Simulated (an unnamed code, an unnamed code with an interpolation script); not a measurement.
## BaCeO3 (Pm-3m): what limits a Wannier interpolation of GW

Wanted: errors and cost of interpolated bands of BaCeO3 (Pm-3m) under coarser or faulty settings.

Calculated with the unnamed code; maximally localised Wannier functions, LDA, plane waves, PAW; PAW set soft_1.

The database entry behind the starting cell is an old determination (1934), so it need not match the best structure at ambient conditions.

In doubt: the elements are of a kind flagged for part-filled d or f shells, though by formal charges that shell is empty here, so the flag may not apply.

## Step 1: The structure

Symmetry: Pm-3m, No. 221, cubic system. Conventional cell: a = 4.377 Å, b = 4.377 Å, c = 4.377 Å, α = 90.00°, β = 90.00°, γ = 90.00°. Nearest to Ba lie 12 O at 3.10 Å. Nearest to Ce lie 6 O at 2.19 Å. O has 2 Ce at 2.19 Å and 4 Ba at 3.10 Å nearest. Farther neighbours and most contacts between anions are not listed.

The cell and positions come from the Crystallography Open Database and are kept as given unless a step says otherwise. Spin-orbit coupling is left out unless a step names it.

## Step 2: Wannier model on 8×8×8

Localised functions give a small Hamiltonian that interpolates between mesh points at no cost.

The input, input.yaml:

```yaml
crystal:
  lattice:
    - [4.377, 0.0, 0.0]
    - [0.0, 4.377, 0.0]
    - [0.0, 0.0, 4.377]
  atoms:
    - { symbol: Ba, position: [0.0, 0.0, 0.0] }
    - { symbol: Ce, position: [0.5, 0.5, 0.5] }
    - { symbol: O, position: [0.5, 0.5, 0.0] }
    - { symbol: O, position: [0.0, 0.5, 0.5] }
    - { symbol: O, position: [0.5, 0.0, 0.5] }
kpoints:
  mp_grid: { grid: [4, 4, 4] }
hamiltonian:
  xc: lda
  pseudopotentials: { kind: paw, paw: { folder: soft_1 }, xc_functional: pbe }
scf:
  occupations: { method: fixed }
  n_extra_bands: 44
output:
  wannier:
    kmesh: [8, 8, 8]
    projections: [{ species: Ce, l: f, shell: 4 }, { species: O, l: p, shell: 2 }]
    minimise: true
    write_hr: true
    seedname: w
    conv_tol: 1.0e-06
    max_iter: 20000
    stability_check: false
    disentanglement:
      window: [5.26, 15.12]
      frozen_window: [5.26, 12.12]
      conv_tol: 1.0e-08
```

Started as:

```bash
$ dft run input.yaml --threads 8 --pin off --max-ram 18432MiB --backend cpu --events-out ev --progress --plain --runs-dir out
```

Numbers of over 12 decimals in the logs are rounded to 6 here.

Log:

```text
Ce: projections on atomic orbitals take those of the free atom [Kr 4d10] 4f1 5s2 5p6 5d1 6s2, of charge +0.00 (hamiltonian.pseudopotentials.projection_atoms); the dataset's partial waves leave at most 1.3e-5 of an orbital's norm unspanned inside its sphere
scf.n_extra_bands = 44 over 20 filled bands (N_el = 40.0): the run solves 64 bands
Engine: dft, x86_64-unknown-linux-gnu
Pseudopotentials: kind: paw
Pseudopotential: Ba, paw, valence charge 10, recommended cutoff 420 eV (normal), soft_1/Ba.paw
Pseudopotential: Ce, paw, valence charge 12, recommended cutoff 420 eV (normal), soft_1/Ce.paw
Pseudopotential: O, paw, valence charge 6, recommended cutoff 420 eV (normal), soft_1/O.paw
Functional definition: SPW92
  exchange = slater_x
  correlation = pw_c
Crystal: 5 atoms, lattice volume = 83.855 Å³
Basis set: ecut = 420 eV, 1647 PW (Γ)
Bands: 64, of which v1, the nominal top of the filled ones, is band 20 counted from 1 (19 counted from 0)
Symmetry: 48 space group operations
Space group: Pm-3m (ITA 221), of the structure as read, at distance tolerance 4.4e-5 Å
k-points: 10 of 64
Non-local potential: Ba, projectors of the file, l = 0: 3, l = 1: 2, l = 2: 2, l = 3: 2
Non-local potential: Ce, projectors of the file, l = 0: 3, l = 1: 2, l = 2: 2, l = 3: 3
Non-local potential: O, projectors of the file, l = 0: 2, l = 1: 2, l = 2: 1
PAW form: soft (Blöchl's): semilocal exchange-correlation on the pseudo side does not see the compensation charge
PAW frozen core: Ba, regenerated for the run's functional, and the local potential with it (the file was generated under x = pbe(κ = 0.804, μ = 0.219515), c = pbe(β = 0.066725))
PAW frozen core: Ce, regenerated for the run's functional, and the local potential with it (the file was generated under x = pbe(κ = 0.804, μ = 0.219515), c = pbe(β = 0.066725))
PAW frozen core: O, regenerated for the run's functional, and the local potential with it (the file was generated under x = pbe(κ = 0.804, μ = 0.219515), c = pbe(β = 0.066725))
PAW one-centre angular grid: Ba, 194 points (default); XC on 64 Gauss nodes
PAW one-centre angular grid: Ce, 590 points (default); XC on 64 Gauss nodes
PAW one-centre angular grid: O, 110 points (default); XC on 64 Gauss nodes
Initial density: superposition of atomic densities (chi_scale 0.1, normalization cell, long waves kept (reshape's long-wave potential 0.00 eV rms))
Initial wavefunctions: pseudopotential atomic-orbital guess
Functional: x = slater, c = lda
SCF iter   1: F=—  HF=-13852.421755 eV  |F-HF|=—  |Δ(HF+E_count)|=         —  Δρ=8.33e-2  dr2=6.13e0  ethr=3.10e-3  ⟨swp⟩=4.0  Hψ=2286  notcnv=0  defer=383
preconditioner: auto → Resta (q_TF=auto, 2.412 Å⁻¹)  ε∞=2.4  [insulator: Δε(μ)=1.687 eV  Ē_g=20.517 eV  n_scr=18 (ndim 8)  ℏωp=24.3 eV  f_vac=0.000  ε∞_Penn≈2.4]
SCF iter   2: F=—  HF=-13852.849282 eV  |F-HF|=—  |Δ(HF+E_count)|=   4.28e-1  Δρ=8.66e-2  dr2=6.19e0  ethr=3.10e-3  ⟨swp⟩=2.3  Hψ=984  notcnv=0  defer=384
SCF iter   3: F=—  HF=-13851.598827 eV  |F-HF|=—  |Δ(HF+E_count)|=    1.25e0  Δρ=2.63e-2  dr2=4.20e-1  ethr=3.10e-3  ⟨swp⟩=2.9  Hψ=851  notcnv=0  defer=385
SCF iter   4: F=—  HF=-13851.983021 eV  |F-HF|=—  |Δ(HF+E_count)|=   3.84e-1  Δρ=6.32e-2  dr2=4.09e0  ethr=1.05e-3  ⟨swp⟩=3.7  Hψ=800  notcnv=0  defer=393  recentre
SCF iter   5: F=—  HF=-13851.532812 eV  |F-HF|=—  |Δ(HF+E_count)|=   4.50e-1  Δρ=9.23e-3  dr2=1.01e-1  ethr=1.05e-3  ⟨swp⟩=2.8  Hψ=733  notcnv=0  defer=402
SCF iter   6: F=—  HF=-13851.523542 eV  |F-HF|=—  |Δ(HF+E_count)|=   9.27e-3  Δρ=4.94e-3  dr2=2.94e-2  ethr=2.52e-4  ⟨swp⟩=2.0  Hψ=454  notcnv=0  defer=397
SCF iter   7: F=—  HF=-13851.519932 eV  |F-HF|=—  |Δ(HF+E_count)|=   3.61e-3  Δρ=1.61e-3  dr2=2.92e-3  ethr=7.35e-5  ⟨swp⟩=2.0  Hψ=300  notcnv=0  defer=413
SCF iter   8: F=—  HF=-13851.519486 eV  |F-HF|=—  |Δ(HF+E_count)|=   4.46e-4  Δρ=5.28e-5  dr2=2.85e-6  ethr=7.30e-6  ⟨swp⟩=2.1  Hψ=367  notcnv=0  defer=413
SCF iter   9: F=—  HF=-13851.519493 eV  |F-HF|=—  |Δ(HF+E_count)|=   7.52e-6  Δρ=8.37e-5  dr2=7.47e-6  ethr=7.13e-9  ⟨swp⟩=2.0  Hψ=689  notcnv=0  defer=394
SCF iter  10: F=—  HF=-13851.519492 eV  |F-HF|=—  |Δ(HF+E_count)|=   1.24e-6  Δρ=1.69e-5  dr2=2.54e-7  ethr=7.13e-9  ⟨swp⟩=2.5  Hψ=417  notcnv=0  defer=380
SCF iter  11: F=-13851.519492 eV  HF=-13851.519492 eV  |F-HF|=1.00e-9  |Δ(HF+E_count)|=   4.25e-8  Δρ=1.16e-6  dr2=1.14e-9  ethr=2.50e-10  ⟨swp⟩=12.8  Hψ=4914  notcnv=0
SCF 1 converged in 11 iterations: F = -13851.519492 eV  dr2 = 1.14e-9
[...]
NSCF: frozen V_eff on 38 k-points
the Wannier pass solved 38 of the 512 points of its mesh, and has the states at the others by symmetry: states obtained by the crystal's operations at points that were solved too leave a residual of 4.27e-13 eV (read by the count's bands and the next), within 5.56e-6 eV
SCF converged after 11 iterations
Free energy (F): -13851.519492 eV
Harris-Foulkes:  -13851.519492 eV  (|F-HF|=1.00e-9)
Internal energy: -13851.519492 eV  (E = F + TS)
E sigma→0 (E₀):  -13851.519492 eV
Fermi energy:    9.299588 eV
--- Per-component energies (eV) ---
  E_band       = -30.362036
  E_kinetic    = 906.112336
  E_local      = -1749.739119  (includes V_loc(G=0)·N_el)
  E_nonlocal   = 361.579723
  E_hartree    = 645.792013
  E_xc         = -557.758767
  E_vxc        = -577.439057  (∫ρ·V_xc dr)
  E_paw        = -10879.001237  (= ΣΔE_a)
  E_vpaw       = -262.462618  (= ΣTr[D̂ρ^β])
  E_aug_tail   = 0.002314  (compensation charges beyond the density's cutoff)
  E_ewald      = -2579.514565
  E_core_change = 1.007810  (= ΣΔE_core)
  E_smearing   = -0.000000  (= −TS)
  E_closure    = 0.000000  (closes the sum)
  Σ components = -13851.519492   (vs F -13851.519492, Δ=0.00e0)
--- Band table (eV; the first three rows and the last of 10) ---
  k-point 0: bands = [... 16 lower, 7.7140, 9.2996, 9.2996, 9.2996, 11.6989, 12.2163, 12.2163, 12.2163, ... 40 higher]
  k-point 1: bands = [... 16 lower, 7.5299, 8.0387, 9.2014, 9.2014, 11.6532, 12.0076, 12.0076, 12.1911, ... 40 higher]
  k-point 2: bands = [... 16 lower, 7.2715, 7.2715, 9.1267, 9.1267, 11.6160, 11.9215, 11.9215, 12.1811, ... 40 higher]
  k-point 9: bands = [... 16 lower, 7.2114, 8.6560, 8.6560, 8.6560, 11.6186, 11.7342, 11.7342, 11.7342, ... 40 higher]
Wannier search: line search 1 of at most 20000: gauge-dependent spread (as the search counts it) 0.5635613 Å², largest recent change 1.7e-2 Å² against conv_tol 1.0e-6 Å², 0 stops escaped
```

The job ended after 5.6 s (8 threads of AMD EPYC 9B14 (Zen 4), shared host; peak memory 1.4 GiB; 25 s of CPU time).

Reading the cycles: dr2 is the Hartree energy of the density residual (eV), the measure of convergence; HF is the Harris–Foulkes estimate of the energy, which meets the free energy F at convergence.

Numbers from this step:

| Item | Value |
| --- | --- |
| gauge-invariant spread | 17.66 Å² |
| diagonal spread | 1.25e-24 Å² |
| off-diagonal spread | 0.4598 Å² |
| total spread | 18.12 Å² |
| least projectability | 0.8662 |
| localisation steps | 28 |
| disentanglement steps | 58 |
| r.m.s. interpolation error | 1.61e-4 eV |
| r.m.s. error near the gap | 1.71e-4 eV |

Near the gap the model misses directly solved bands by 0.2 meV r.m.s. and by 1 meV at most in the window tested. This tests the starting bands, not the corrections carried with them.

## Step 3: Wannier model on 4×4×4

Changes to input.yaml since step 2:

```diff
@@ -21,3 +21,3 @@
   wannier:
-    kmesh: [8, 8, 8]
+    kmesh: [4, 4, 4]
     projections: [{ species: Ce, l: f, shell: 4 }, { species: O, l: p, shell: 2 }]
```

Log:

```text
[...]
Crystal: 5 atoms, lattice volume = 83.855 Å³
Basis set: ecut = 420 eV, 1647 PW (Γ)
Bands: 64, of which v1, the nominal top of the filled ones, is band 20 counted from 1 (19 counted from 0)
Symmetry: 48 space group operations
[...]
k-points: 10 of 64
[...]
SCF iter   1: F=—  HF=-13852.421755 eV  |F-HF|=—  |Δ(HF+E_count)|=         —  Δρ=8.33e-2  dr2=6.13e0  ethr=3.10e-3  ⟨swp⟩=4.0  Hψ=2286  notcnv=0  defer=383
[...]
SCF iter  11: F=-13851.519492 eV  HF=-13851.519492 eV  |F-HF|=1.00e-9  |Δ(HF+E_count)|=   4.25e-8  Δρ=1.16e-6  dr2=1.14e-9  ethr=2.50e-10  ⟨swp⟩=12.8  Hψ=4914  notcnv=0
SCF 1 converged in 11 iterations: F = -13851.519492 eV  dr2 = 1.14e-9
[...]
NSCF: frozen V_eff on 13 k-points
[...]
SCF converged after 11 iterations
Free energy (F): -13851.519492 eV
[...]
Internal energy: -13851.519492 eV  (E = F + TS)
E sigma→0 (E₀):  -13851.519492 eV
Fermi energy:    9.299588 eV
[...]
--- Band table (eV; the first three rows and the last of 10) ---
  k-point 0: bands = [... 16 lower, 7.7140, 9.2996, 9.2996, 9.2996, 11.6989, 12.2163, 12.2163, 12.2163, ... 40 higher]
  k-point 1: bands = [... 16 lower, 7.5299, 8.0387, 9.2014, 9.2014, 11.6532, 12.0076, 12.0076, 12.1911, ... 40 higher]
  k-point 2: bands = [... 16 lower, 7.2715, 7.2715, 9.1267, 9.1267, 11.6160, 11.9215, 11.9215, 12.1811, ... 40 higher]
  k-point 9: bands = [... 16 lower, 7.2114, 8.6560, 8.6560, 8.6560, 11.6186, 11.7342, 11.7342, 11.7342, ... 40 higher]
[...]
```

The job ended after 1.6 s (8 threads; peak memory 0.6 GiB; 8 s of CPU time).

This step gave:

```
gauge-invariant spread     : 16.40 Å²
diagonal spread            : 3.54e-26 Å²
off-diagonal spread        : 0.4395 Å²
total spread               : 16.84 Å²
least projectability       : 0.8673
localisation steps         : 15
disentanglement steps      : 21
r.m.s. interpolation error : 0.004396 eV
r.m.s. error near the gap  : 0.003856 eV
```

Near the gap the model misses directly solved bands by 3.9 meV r.m.s. and by 25 meV at most in the window tested. This tests the starting bands, not the corrections carried with them.

Frozen up to 2.82 eV; above it the model need not follow the bands. Electronic bands along the path, in eV, zero at the valence-band top; v1 is the highest filled band, c1 the lowest empty one:

| point | v4 | v3 | v2 | v1 | c1 | c2 | c3 | c4 |
| --- | --- | --- | --- | --- | --- | --- | --- | --- |
| Γ | -1.59 | 0.00 | 0.00 | 0.00 | 2.40 | 2.92 | 2.92 | 2.92 |
| halfway | -1.77 | -1.26 | -0.10 | -0.10 | 2.35 | 2.71 | 2.71 | 2.91 |
| X | -2.03 | -2.03 | -0.17 | -0.17 | 2.32 | 2.62 | 2.62 | 2.90 |
| halfway | -1.84 | -1.43 | -1.03 | -0.22 | 2.36 | 2.51 | 2.57 | 2.71 |
| M | -1.59 | -1.59 | -0.69 | -0.25 | 2.39 | 2.45 | 2.52 | 2.52 |
| halfway | -1.59 | -1.24 | -1.03 | -0.17 | 2.36 | 2.58 | 2.65 | 2.79 |
| Γ | -1.59 | 0.00 | 0.00 | 0.00 | 2.40 | 2.92 | 2.92 | 2.92 |
| halfway | -1.24 | -1.18 | -1.18 | -1.05 | 2.35 | 2.56 | 2.56 | 2.72 |
| R | -2.09 | -0.64 | -0.64 | -0.64 | 2.32 | 2.43 | 2.43 | 2.43 |
| halfway | -1.36 | -1.19 | -1.09 | -1.08 | 2.36 | 2.49 | 2.53 | 2.66 |
| X | -2.03 | -2.03 | -0.17 | -0.17 | 2.32 | 2.62 | 2.62 | 2.90 |
| jump to R | -2.09 | -0.64 | -0.64 | -0.64 | 2.32 | 2.43 | 2.43 | 2.43 |
| halfway | -1.36 | -1.10 | -1.10 | -0.67 | 2.36 | 2.44 | 2.48 | 2.48 |
| M | -1.59 | -1.59 | -0.69 | -0.25 | 2.39 | 2.45 | 2.52 | 2.52 |

The same for Kohn-Sham, solved directly:

| point | v4 | v3 | v2 | v1 | c1 | c2 | c3 | c4 |
| --- | --- | --- | --- | --- | --- | --- | --- | --- |
| Γ | -1.59 | 0.00 | 0.00 | 0.00 | 2.40 | 2.92 | 2.92 | 2.92 |
| X | -2.03 | -2.03 | -0.17 | -0.17 | 2.32 | 2.62 | 2.62 | 2.88 |
| M | -1.59 | -1.59 | -0.69 | -0.25 | 2.39 | 2.45 | 2.52 | 2.52 |
| Γ | -1.59 | 0.00 | 0.00 | 0.00 | 2.40 | 2.92 | 2.92 | 2.92 |
| R | -2.09 | -0.64 | -0.64 | -0.64 | 2.32 | 2.43 | 2.43 | 2.43 |
| X | -2.03 | -2.03 | -0.17 | -0.17 | 2.32 | 2.62 | 2.62 | 2.88 |
| R | -2.09 | -0.64 | -0.64 | -0.64 | 2.32 | 2.43 | 2.43 | 2.43 |
| M | -1.59 | -1.59 | -0.69 | -0.25 | 2.39 | 2.45 | 2.52 | 2.52 |

## Step 4: A faulty Wannier input

This step: maximally localised Wannier functions, LDA, plane waves, PAW.

Changes to input.yaml since step 3:

```diff
@@ -27,3 +27,3 @@
     conv_tol: 1.0e-06
-    max_iter: 20000
+    max_iter: 3
     stability_check: false
```

Log:

```text
Error: invalid value for `output.wannier.max_iter`: must be ≥ 5; got 3
```

The job ended after 0.14 s (8 threads; peak memory 0.1 GiB).

The program refused the input before any cycle.

The program's message: “Error: invalid value for `output.wannier.max_iter`: must be ≥ 5; got 3”

The fault put into this input: too few iterations.

## Step 5: G0W0: 4×4×4 mesh, 349 empty bands, screening to 150 eV, PAW set soft_1 files

Now the one-shot GW correction: screening in the RPA, then the self-energy of the levels asked for.

This step: G0W0 on LDA, plane waves, PAW; PAW set soft_1.

input.yaml, the sections that differ from step 4:

```yaml
scf:
  occupations: { method: fixed }
gw:
  n_empty_bands: 349
  ecut_chi: 150.0
  qp_bands: [v9, c7]
  screening: { model: contour_deformation }
# crystal, kpoints, hamiltonian: as in step 4
# output: removed
```

Log:

```text
[...]
Crystal: 5 atoms, lattice volume = 83.855 Å³
Basis set: ecut = 420 eV, 1647 PW (Γ)
Bands: 25, of which v1, the nominal top of the filled ones, is band 20 counted from 1 (19 counted from 0)
Symmetry: 48 space group operations
[...]
k-points: 10 of 64
[...]
9    20      8.6560   -24.9706     4.3686   -20.2506  0.7175     8.3023     8.3047  root
[...]
9    24     11.7344   -23.0821   -12.6249   -37.9262  0.5908    14.3923    13.9536  root ?
     9    25     11.7873   -23.2046   -10.6508   -36.1100  0.6217    14.3811    14.0418  root ?
     9    26     11.7873   -23.2046   -10.6508   -36.1100  0.6217    14.3811    14.0418  root ?
     9    27     11.7873   -23.2046   -10.6508   -36.1100  0.6217    14.3811    14.0418  root ?
[key lines of the parts left out:]
SCF converged after 10 iterations
Free energy (F): -13851.519492 eV
Fermi energy:    9.299592 eV
```

Run time: 62 s. Hardware: 8 threads; peak memory 2 GiB; 7.2 min of CPU time.

The G0W0 gap on the mesh is 4.341 eV.

## Step 6: G0W0: 2×2×2 mesh, 349 empty bands, screening to 150 eV, PAW set soft_1 files

Changes to input.yaml since step 5:

```diff
@@ -12,3 +12,3 @@
 kpoints:
-  mp_grid: { grid: [4, 4, 4] }
+  mp_grid: { grid: [2, 2, 2] }
 hamiltonian:
```

Log:

```text
[...]
Crystal: 5 atoms, lattice volume = 83.855 Å³
Basis set: ecut = 420 eV, 1647 PW (Γ)
Bands: 25, of which v1, the nominal top of the filled ones, is band 20 counted from 1 (19 counted from 0)
Symmetry: 48 space group operations
[...]
k-points: 4 of 8
[...]
3    20      8.6852   -25.1791     4.5302   -20.2475  0.7184     8.2806     8.2838  root
[...]
3    24     12.0243   -22.8820   -12.6141   -37.7423  0.5928    14.7071    14.2705  root ?
     3    25     12.0563   -22.7713   -10.3956   -35.3927  0.6283    14.6480    14.2821  root ?
     3    26     12.0563   -22.7713   -10.3956   -35.3927  0.6283    14.6480    14.2821  root ?
     3    27     12.0563   -22.7713   -10.3956   -35.3927  0.6283    14.6480    14.2821  root ?
[key lines of the parts left out:]
SCF converged after 11 iterations
Free energy (F): -13851.449672 eV
Fermi energy:    9.374321 eV
```

The job ended after 6.9 s (8 threads; peak memory 1.2 GiB).

The G0W0 gap on the mesh is 4.327 eV.

(Continued in part 2 of 2.)

[Paths, hosts, dates, memory and timing lines, banners, echoed tables and standing remarks are left out of the program output.]

[Logs are printed without paths, hosts, clocks, repeated set-up lines and the standing remarks that a program may print on its own settings, such as how far it seeks lower states.]

[Runs of the session that timed out or met a known fault of the program may be left out.]

[Hosts, paths, dates, database ids (printed as entryN), source tags and the programs' standing remarks are cut or masked in the printed files.]
